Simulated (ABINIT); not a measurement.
# W (Tungsten): phonons and their coupling to the electrons, part 2 of 5

Aim: phonons of metallic W (Tungsten) and how strongly they couple to the electrons.

ABINIT 10.8.3; DFT LDA, scalar-relativistic, plane waves, PseudoDojo norm-conserving pseudopotentials.

So far. Step 3 (Relaxation): The volume changes by -3.1 % in this run and stands -3.1 % from the first cell. Step 4 (Ground state): The cell stands at -0.82 GPa: the relaxation ran with a smoothed and higher cutoff, and the difference is a stress of the finite basis. The relaxed cell has a = 3.132 Å (conventional setting).

**5. Linear response at Γ**

At q = 0 one unit cell holds all displacements. The response is solved for single atoms along the cell's directions, and symmetry skips those that follow from others. The crystal is treated as a metal, which screens a static field, so no field response is asked.

File dfpt_gamma.abi:

```

# common to the responses
getwfk_filepath "gso_WFK"
kptopt 2
nqpt 1
qpt 0.0 0.0 0.0
asr 0
chneut 0

# displacements
rfphon 1
rfatpol 1 1
rfdir 1 1 1
tolvrs 1.0d-10
prtwf 0
prtpot 1

# basis, mesh and filling
ecut 29.0
ngkpt 12 12 12
nshiftk 1
shiftk 0.0 0.0 0.0
istwfk *1
occopt 7
tsmear 0.01
nband 13
nstep 100
diemac 1000000.0
prtebands 0
prtgsr 0

# cell and atoms
acell 3*1.0 Angstrom
rprim 
    -1.565891494 1.565891494 1.565891494
    1.565891494 -1.565891494 1.565891494
    1.565891494 1.565891494 -1.565891494
ntypat 1
znucl 74
natom 1
typat 1
xred 
    0.0 0.0 0.0
pp_dirpath "./pseudo"
pseudos "W.upf"
```

The run is started by

```
> OMP_NUM_THREADS=1 mpirun -n 4 abinit dfpt_gamma.abi > dfpt_gamma.log
```

Numbers of over 12 decimals in the logs are rounded to 6 here.

dfpt_gamma.abo, the main output file:

```text
[banners, grids, parts of the stress and lines that vanish by symmetry left out]
- input  file    -> dfpt_gamma.abi
- output file    -> dfpt_gamma.abo
- root for input  files -> dfpt_gammai
- root for output files -> dfpt_gammao

 Symmetries : space group Im -3 m (#229); Bravais cI (body-center cubic)
================================================================================
 Values of the parameters that define the memory need of the present run (RF).
     intxc =       0      iscf =       7    lmnmax =       8     lnmax =       8
     mgfft =      27  mpssoang =       4    mqgrid =    3001     natom =       1
  nloc_mem =       1    nspden =       1   nspinor =       1    nsppol =       1
      nsym =      48    n1xccc =    2501    ntypat =       1    occopt =       7
   xclevel =       1
-    mband =          13        mffmem =           1         mkmem =         217
-   mkqmem =         217        mk1mem =         217           mpw =         784
      nfft =       19683          nkpt =         868
- my_mband =          13
================================================================================
================================================================================

--------------------------------------------------------------------------------
------------- Echo of variables that govern the present computation ------------
--------------------------------------------------------------------------------
-
- outvars: echo of selected default values
-   iomode0 =  0 , fftalg0 =312 , wfoptalg0 =  0
-
- outvars: echo of global parameters not present in the input file
-  max_nthreads =    1
-
 -outvars: echo values of preprocessed input variables --------
            acell      1.8897261259E+00  1.8897261259E+00  1.8897261259E+00 Bohr
              amu      1.83850000E+02
              asr           0
           chneut           0
             ecut      2.90000000E+01 Hartree
-          fftalg         312
           istwfk        1    0    0    0    0    0    1    0    0    0
                         0    0    0    0    0    0    0    0    0    0
                         0    0    0    0    0    0    0    0    0    0
                         0    0    0    0    0    0    0    0    0    0
                         0    0    0    0    0    0    0    0    0    0
                       outvar_i_n : Printing only first  50 k-points.
              ixc       -1012
              kpt      0.00000000E+00  0.00000000E+00  0.00000000E+00
                       8.33333333E-02  0.00000000E+00  0.00000000E+00
                       1.66666667E-01  0.00000000E+00  0.00000000E+00
                       2.50000000E-01  0.00000000E+00  0.00000000E+00
                       [...]
                       outvar_i_n : Printing only first  50 k-points.
           kptopt           2
         kptrlatt       12    0    0      0   12    0      0    0   12
          kptrlen      6.15038646E+01
P           mkmem         217
P          mkqmem         217
P          mk1mem         217
            natom           1
            nband          13
           nbdbuf           2
            ngfft          27      27      27
             nkpt         868
             nqpt           1
            nstep         100
             nsym          48
           ntypat           1
              occ      2.000000  2.000000  2.000000  2.000000  2.000000  2.000000
                       2.000000  0.000000  0.000000  0.000000  0.000000  0.000000
                       0.000000
                       2.000000  2.000000  2.000000  2.000000  2.000000  2.000000
                       [...]
                       prtocc : prtvol=0, do not print more k-points.
           occopt           7
        optdriver           1
        prtebands           0
           prtgsr           0
           prtpot           1
            prtwf           0
           rfphon           1
            rprim     -1.5658914940E+00  1.5658914940E+00  1.5658914940E+00
                       1.5658914940E+00 -1.5658914940E+00  1.5658914940E+00
                       1.5658914940E+00  1.5658914940E+00 -1.5658914940E+00
          spgroup         229
           symrel      1  0  0   0  1  0   0  0  1      -1  0  0   0 -1  0   0  0 -1
                      -1 -1 -1   0  0  1   0  1  0       1  1  1   0  0 -1   0 -1  0
                       0  1  0   1  0  0  -1 -1 -1       0 -1  0  -1  0  0   1  1  1
                       0  0  1  -1 -1 -1   1  0  0       0  0 -1   1  1  1  -1  0  0
                       [...]
           tolvrs      1.00000000E-10
            typat      1
              wtk        0.00058    0.00116    0.00116    0.00116    0.00116    0.00116
                         0.00058    0.00116    0.00116    0.00116    0.00116    0.00116
                         0.00116    0.00116    0.00116    0.00116    0.00116    0.00116
                         0.00116    0.00116    0.00116    0.00116    0.00116    0.00116
                       [...]
                       outvars : Printing only first  50 k-points.
            znucl       74.00000

================================================================================

 chkinp: Checking input parameters for consistency.

================================================================================
== DATASET  1 ==================================================================
-   mpi_nproc: 4, omp_nthreads: 1 (-1 if OMP is not activated)

--- !DatasetInfo
iteration_state: {dtset: 1, }
dimensions: {natom: 1, nkpt: 868, mband: 13, nsppol: 1, nspinor: 1, nspden: 1, mpw: 784, }
cutoff_energies: {ecut:  29.0, pawecutdg:  -1.0, }
electrons: {nelect:   1.40000000E+01, charge:   0.00000000E+00, occopt:   7.00000000E+00, tsmear:   1.00000000E-02, }
meta: {optdriver: 1, rfphon: 1, }
...

 mkfilename: getwfk from: gso_WFK

 Real(R)+Recip(G) space primitive vectors, cartesian coordinates (Bohr,Bohr^-1):
 R(1)= -2.9591061  2.9591061  2.9591061  G(1)=  0.0000000  0.1689699  0.1689699
 R(2)=  2.9591061 -2.9591061  2.9591061  G(2)=  0.1689699  0.0000000  0.1689699
 R(3)=  2.9591061  2.9591061 -2.9591061  G(3)=  0.1689699  0.1689699  0.0000000
 Unit cell volume ucvol=  1.0364338E+02 bohr^3
 Angles (23,13,12)=  1.09471221E+02  1.09471221E+02  1.09471221E+02 degrees
 setup1 : take into account q-point for computing boxcut.

 getcut: wavevector=  0.0000  0.0000  0.0000  ngfft=  27  27  27
         ecut(hartree)=     29.000   => boxcut(ratio)=   2.09570

--- Pseudopotential description ------------------------------------------------
- pspini: atom type   1  psp file is ./pseudo/W.upf

   1.57865041E+02                                ecore*ucvol(ha*bohr**3)
--------------------------------------------------------------------------------

 ==>  initialize data related to q vector <==

 The list of irreducible perturbations for this q vector is:
    1)    idir= 1    ipert=   1

================================================================================

 The perturbation idir=   2  ipert=   1 is
 symmetric of a previously calculated perturbation.
 So, its SCF calculation is not needed.

 The perturbation idir=   3  ipert=   1 is
 symmetric of a previously calculated perturbation.
 So, its SCF calculation is not needed.

--------------------------------------------------------------------------------
 Perturbation wavevector (in red.coord.)   0.000000  0.000000  0.000000
 Perturbation : displacement of atom   1   along direction   1
 Found     6 symmetries that leave the perturbation invariant.
 symkpt : the number of k-points, thanks to the symmetries,
 is reduced to   189 .

--------------------------------------------------------------------------------

--------------------------------------------------------------------------------

 dfpt_looppert : total number of electrons, from k and k+q
  fully or partially occupied states are    1.400000E+01 and    1.400000E+01.
 Initialisation of the first-order wave-functions :
  ireadwf=   0

--- !BeginCycle
iteration_state: {dtset: 1, }
solver: {iscf: 7, nstep: 100, nline: 4, wfoptalg: 0, }
tolerances: {tolvrs: 1.00E-10, }
...

     iter   2DEtotal(Ha)        deltaE(Ha) residm    vres2
-ETOT  1  0.410179     -1.311E+03 3.203E+00 2.100E+02
 ETOT  2  3.74720772890669E-03 -4.064E-01 2.717E-02 5.327E+00
 ETOT  3  5.86541164807386E-04 -3.161E-03 2.705E-04 1.215E-01
 ETOT  4  5.07725345755716E-04 -7.882E-05 2.732E-05 1.401E-04
 ETOT  5  5.07640055161573E-04 -8.529E-08 5.837E-07 5.766E-07
 ETOT  6  5.07639660668247E-04 -3.945E-10 5.581E-08 1.936E-09
 ETOT  7  5.07639663396731E-04  2.728E-12 1.215E-09 2.783E-12

 At SCF step    7       vres2   =  2.78E-12 < tolvrs=  1.00E-10 =>converged.
================================================================================

 ----iterations are completed or convergence reached----

 Mean square residual over all n,k,spin=   60.440E-14; max=  12.152E-10

 Thirteen components of 2nd-order total energy (hartree) are
 1,2,3: 0th-order hamiltonian combined with 1st-order wavefunctions
     kin0=   8.49881684E+02 eigvalue=   3.06970071E+01  local=  -6.98394320E+02
 4,5,6: 1st-order hamiltonian combined with 1st and 0th-order wfs
 loc psp =  -1.76950896E+03  Hartree=   3.69354542E+02     xc=  -7.26244132E+01
 note that "loc psp" includes a xc core correction that could be resolved
 7,8,9: eventually, occupation + non-local contributions
    edocc=   2.62208809E+02     enl0=   5.70158281E+02   enl1=  -8.53054213E+02
 1-9 gives the relaxation energy (to be shifted if some occ is /=2.0)
   erelax=  -1.31128159E+03
 10,11,12 Non-relaxation  contributions : frozen-wavefunctions and Ewald
 fr.local=   8.55794387E+02 fr.nonlo=   4.26527225E+02  Ewald=   0.00000000E+00
 13,14 Frozen wf xc core corrections (1) and (2)
 frxc 1  =  -1.47057005E+02  frxc 2 =   1.76017489E+02
 Resulting in :
 2DEtotal=    0.5076396634E-03 Ha. Also 2DEtotal=    0.138135789545E-01 eV
    (2DErelax=   -1.3112815891E+03 Ha. 2DEnonrelax=    1.3112820968E+03 Ha)
    (  non-var. 2DEtotal :    5.0762434182E-04 Ha)

================================================================================

 ---- first-order wavefunction calculations are completed ----

 ==> Compute Derivative Database <==

  2nd-order matrix (non-cartesian coordinates, masses not included,
   asr not included )
     j1       j2             matrix element
  dir pert dir pert     real part     imaginary part

   1    1   1    1         0.0005076246         0.0000000000
   1    1   2    1        -0.0001692082         0.0000000000
   1    1   3    1        -0.0001692082         0.0000000000
   1    1   2    3         0.0000000000         0.0000000000
   1    1   3    3         0.0000000000         0.0000000000

   2    1   1    1        -0.0001692082         0.0000000000
   2    1   2    1         0.0005076246         0.0000000000
   2    1   3    1        -0.0001692082         0.0000000000
   2    1   1    3         0.0000000000         0.0000000000
   2    1   3    3         0.0000000000         0.0000000000

   3    1   1    1        -0.0001692082         0.0000000000
   3    1   2    1        -0.0001692082         0.0000000000
   3    1   3    1         0.0005076246         0.0000000000
   3    1   1    3         0.0000000000         0.0000000000
   3    1   2    3         0.0000000000         0.0000000000

   1    3   2    1         0.0000000000         0.0000000000
   1    3   3    1         0.0000000000         0.0000000000

   2    3   1    1         0.0000000000         0.0000000000
   2    3   3    1         0.0000000000         0.0000000000

   3    3   1    1         0.0000000000         0.0000000000
   3    3   2    1         0.0000000000         0.0000000000

  Dynamical matrix, in cartesian coordinates,
   if specified in the inputs, asr has been imposed
     j1       j2             matrix element
  dir pert dir pert     real part    imaginary part

   1    1   1    1         0.0000193241         0.0000000000
   1    1   2    1         0.0000000000         0.0000000000
   1    1   3    1         0.0000000000         0.0000000000

   2    1   1    1         0.0000000000         0.0000000000
   2    1   2    1         0.0000193241         0.0000000000
   2    1   3    1         0.0000000000         0.0000000000

   3    1   1    1         0.0000000000         0.0000000000
   3    1   2    1         0.0000000000         0.0000000000
   3    1   3    1         0.0000193241         0.0000000000

  Phonon wavevector (reduced coordinates) :  0.00000  0.00000  0.00000
 Phonon energies in Hartree :
   7.593436E-06  7.593436E-06  7.593436E-06
 Phonon frequencies in cm-1    :
-  1.666567E+00  1.666567E+00  1.666567E+00

== END DATASET(S) ==============================================================
================================================================================

 -outvars: echo values of variables after computation
            acell      1.8897261259E+00  1.8897261259E+00  1.8897261259E+00 Bohr
           etotal      5.0763966340E-04
            fcart      0.0000000000E+00  0.0000000000E+00  0.0000000000E+00
           strten      0.0000000000E+00  0.0000000000E+00  0.0000000000E+00
================================================================================
```

Run time: 14 s. Hardware: 4 MPI ranks of Intel Xeon Platinum 8375C at 2.90GHz (Ice Lake), shared host.

With one atom there are acoustic modes alone, which should vanish; they come out at 1.67 cm⁻¹ in size, the error that the sum rule removes later.

**6. Phonons on a q mesh**

Linear response treats each wavevector of the 4×4×4 mesh in the unit cell; the first-order potentials are kept for the electron-phonon matrix elements.

File dfpt_q.abi:

```
ndtset 7

# wavevectors
qpt1 0.25 0.0 0.0
qpt2 0.5 0.0 0.0
qpt3 0.25 0.25 0.0
qpt4 0.25 0.25 0.25
qpt5 -0.25 0.25 0.25
qpt6 0.5 0.5 0.25
qpt7 0.5 0.5 0.5

# displacements
getwfk_filepath "gso_WFK"
getwfq_filepath "gso_WFK"
kptopt 3
nqpt 1
rfphon 1
rfatpol 1 1
rfdir 1 1 1
tolvrs 1.0d-10
prtwf 0
prtpot 1

# basis, mesh and filling
ecut 29.0
ngkpt 12 12 12
nshiftk 1
shiftk 0.0 0.0 0.0
istwfk *1
occopt 7
tsmear 0.01
nband 13
nstep 100
diemac 1000000.0
prtebands 0
prtgsr 0

# cell and atoms
acell 3*1.0 Angstrom
rprim 
    -1.565891494 1.565891494 1.565891494
    1.565891494 -1.565891494 1.565891494
    1.565891494 1.565891494 -1.565891494
ntypat 1
znucl 74
natom 1
typat 1
xred 
    0.0 0.0 0.0
pp_dirpath "./pseudo"
pseudos "W.upf"
```

The run is started by

```
> OMP_NUM_THREADS=1 mpirun -n 4 abinit dfpt_q.abi > dfpt_q.log
```

dfpt_q.abo, the main output file:

```text
[banners, grids, parts of the stress and lines that vanish by symmetry left out]
- input  file    -> dfpt_q.abi
- output file    -> dfpt_q.abo
- root for input  files -> dfpt_qi
[...]
DATASET    1 : space group Im -3 m (#229); Bravais cI (body-center cubic)
[...]
nfft =       19683          nkpt =        1728
[...]
DATASET    2 : space group Im -3 m (#229); Bravais cI (body-center cubic)
[...]
nfft =       19683          nkpt =        1728
[...]
DATASET    3 : space group Im -3 m (#229); Bravais cI (body-center cubic)
[...]
nfft =       19683          nkpt =        1728
[...]
DATASET    4 : space group Im -3 m (#229); Bravais cI (body-center cubic)
[...]
nfft =       19683          nkpt =        1728
[...]
DATASET    5 : space group Im -3 m (#229); Bravais cI (body-center cubic)
[...]
nfft =       19683          nkpt =        1728
[...]
DATASET    6 : space group Im -3 m (#229); Bravais cI (body-center cubic)
[...]
nfft =       19683          nkpt =        1728
[...]
DATASET    7 : space group Im -3 m (#229); Bravais cI (body-center cubic)
[...]
nfft =       19683          nkpt =        1728
[...]
== DATASET  1 ==================================================================
[...]
cutoff_energies: {ecut:  29.0, pawecutdg:  -1.0, }
[...]
Perturbation : displacement of atom   1   along direction   1
[...]
-ETOT  1   17.159038061247     -1.694E+03 3.380E+00 2.212E+05
 ETOT  2   32.401357563532      1.524E+01 2.138E-01 4.649E+05
 ETOT  3   4.046361     -2.835E+01 7.532E-02 2.144E+03
 ETOT  4   3.905523     -1.408E-01 3.428E-04 7.268E+00
 ETOT  5   3.905062     -4.611E-04 1.244E-05 1.449E-02
[...]
At SCF step   11       vres2   =  1.56E-12 < tolvrs=  1.00E-10 =>converged.
[...]
Perturbation : displacement of atom   1   along direction   2
[...]
-ETOT  1   2.296148     -1.325E+03 3.057E+00 1.903E+02
[...]
At SCF step    9       vres2   =  7.09E-12 < tolvrs=  1.00E-10 =>converged.
[...]
Phonon wavevector (reduced coordinates) :  0.25000  0.00000  0.00000
 Phonon energies in Hartree :
[...]
Phonon frequencies in cm-1    :
-  1.002112E+02  1.022982E+02  1.644055E+02
[...]
== DATASET  2 ==================================================================
[...]
cutoff_energies: {ecut:  29.0, pawecutdg:  -1.0, }
[...]
Perturbation : displacement of atom   1   along direction   1
[...]
-ETOT  1   10.759769535630     -1.684E+03 3.159E+00 1.729E+04
[...]
At SCF step    9       vres2   =  1.66E-11 < tolvrs=  1.00E-10 =>converged.
[...]
Perturbation : displacement of atom   1   along direction   2
[...]
-ETOT  1   4.295005     -1.339E+03 3.077E+00 1.977E+02
[...]
At SCF step    8       vres2   =  4.59E-12 < tolvrs=  1.00E-10 =>converged.
[...]
Phonon wavevector (reduced coordinates) :  0.50000  0.00000  0.00000
 Phonon energies in Hartree :
[...]
Phonon frequencies in cm-1    :
-  1.312968E+02  1.526496E+02  2.260936E+02
[...]
== DATASET  3 ==================================================================
[...]
cutoff_energies: {ecut:  29.0, pawecutdg:  -1.0, }
[...]
Perturbation : displacement of atom   1   along direction   1
[...]
-ETOT  1   7.818732     -1.498E+03 3.069E+00 1.001E+04
[...]
Perturbation : displacement of atom   1   along direction   3
[...]
-ETOT  1   4.740436     -1.339E+03 3.269E+00 4.256E+02
[...]
Phonon wavevector (reduced coordinates) :  0.25000  0.25000  0.00000
 Phonon energies in Hartree :
[...]
Phonon frequencies in cm-1    :
-  1.516879E+02  1.700016E+02  2.005059E+02
[...]
== DATASET  4 ==================================================================
[...]
cutoff_energies: {ecut:  29.0, pawecutdg:  -1.0, }
[...]
Perturbation : displacement of atom   1   along direction   1
[...]
-ETOT  1   7.232185     -1.512E+03 3.275E+00 3.947E+03
[...]
Phonon wavevector (reduced coordinates) :  0.25000  0.25000  0.25000
 Phonon energies in Hartree :
[...]
Phonon frequencies in cm-1    :
-  1.795877E+02  1.795877E+02  1.795877E+02
[...]
== DATASET  5 ==================================================================
[...]
cutoff_energies: {ecut:  29.0, pawecutdg:  -1.0, }
[...]
Perturbation : displacement of atom   1   along direction   1
[...]
-ETOT  1   8.667793     -1.511E+03 3.329E+00 3.178E+04
[...]
Phonon wavevector (reduced coordinates) : -0.25000  0.25000  0.25000
 Phonon energies in Hartree :
[...]
Phonon frequencies in cm-1    :
-  1.282424E+02  1.282424E+02  1.994501E+02
[...]
== DATASET  6 ==================================================================
[...]
cutoff_energies: {ecut:  29.0, pawecutdg:  -1.0, }
[...]
Perturbation : displacement of atom   1   along direction   1
[...]
-ETOT  1   8.761578     -1.588E+03 3.366E+00 7.768E+03
[...]
Perturbation : displacement of atom   1   along direction   3
[...]
-ETOT  1   7.590480     -1.434E+03 3.372E+00 5.204E+03
[...]
At SCF step   10       vres2   =  3.36E-11 < tolvrs=  1.00E-10 =>converged.
[...]
Phonon wavevector (reduced coordinates) :  0.50000  0.50000  0.25000
 Phonon energies in Hartree :
[...]
Phonon frequencies in cm-1    :
-  1.565776E+02  1.869884E+02  2.070149E+02
[...]
== DATASET  7 ==================================================================
[...]
cutoff_energies: {ecut:  29.0, pawecutdg:  -1.0, }
[...]
Perturbation : displacement of atom   1   along direction   1
[...]
-ETOT  1   7.116786     -1.512E+03 3.398E+00 2.452E+03
[...]
ETOT  7   6.040787     -2.831E-07 2.066E-09 2.813E-08
 ETOT  8   6.040787     -3.365E-11 3.354E-11 3.442E-11
 At SCF step    8       vres2   =  3.44E-11 < tolvrs=  1.00E-10 =>converged.
[...]
Phonon wavevector (reduced coordinates) :  0.50000  0.50000  0.50000
 Phonon energies in Hartree :
[...]
Phonon frequencies in cm-1    :
-  1.818017E+02  1.818017E+02  1.818017E+02
[...]
fcart7     0.0000000000E+00  0.0000000000E+00  0.0000000000E+00
       
================================================================================
```

Elapsed: 20 min, on 4 MPI ranks; 78 min of CPU time.

This step gave:

* lowest mode on the q mesh (acoustic ones at the zone centre apart): 100.2 cm⁻¹

Frequencies (cm⁻¹) before the sum rule at the irreducible wavevectors but Γ, which is solved apart; negative means imaginary. Frequencies by wavevector:

```csv
q (fractions),star,mode 1,mode 2,mode 3
0.25 0 0,12,100.2,102.3,164.4
0.5 0 0,6,131.3,152.7,226.1
0.25 0.25 0,24,151.7,170,200.5
0.25 0.25 0.25,2,179.6,179.6,179.6
-0.25 0.25 0.25,6,128.2,128.2,199.4
0.5 0.5 0.25,12,156.6,187,207
0.5 0.5 0.5,1,181.8,181.8,181.8
```

(Continued in part 3 of 5.)

[Host names and launcher messages were left out of these logs when they were recorded.]

[Logs are printed without paths, hosts, clocks, repeated set-up lines and the standing remarks that a program may print on its own settings, such as how far it seeks lower states.]

[Hosts, paths, dates, database ids (printed as entryN), source tags and the programs' standing remarks are cut or masked in the printed files.]
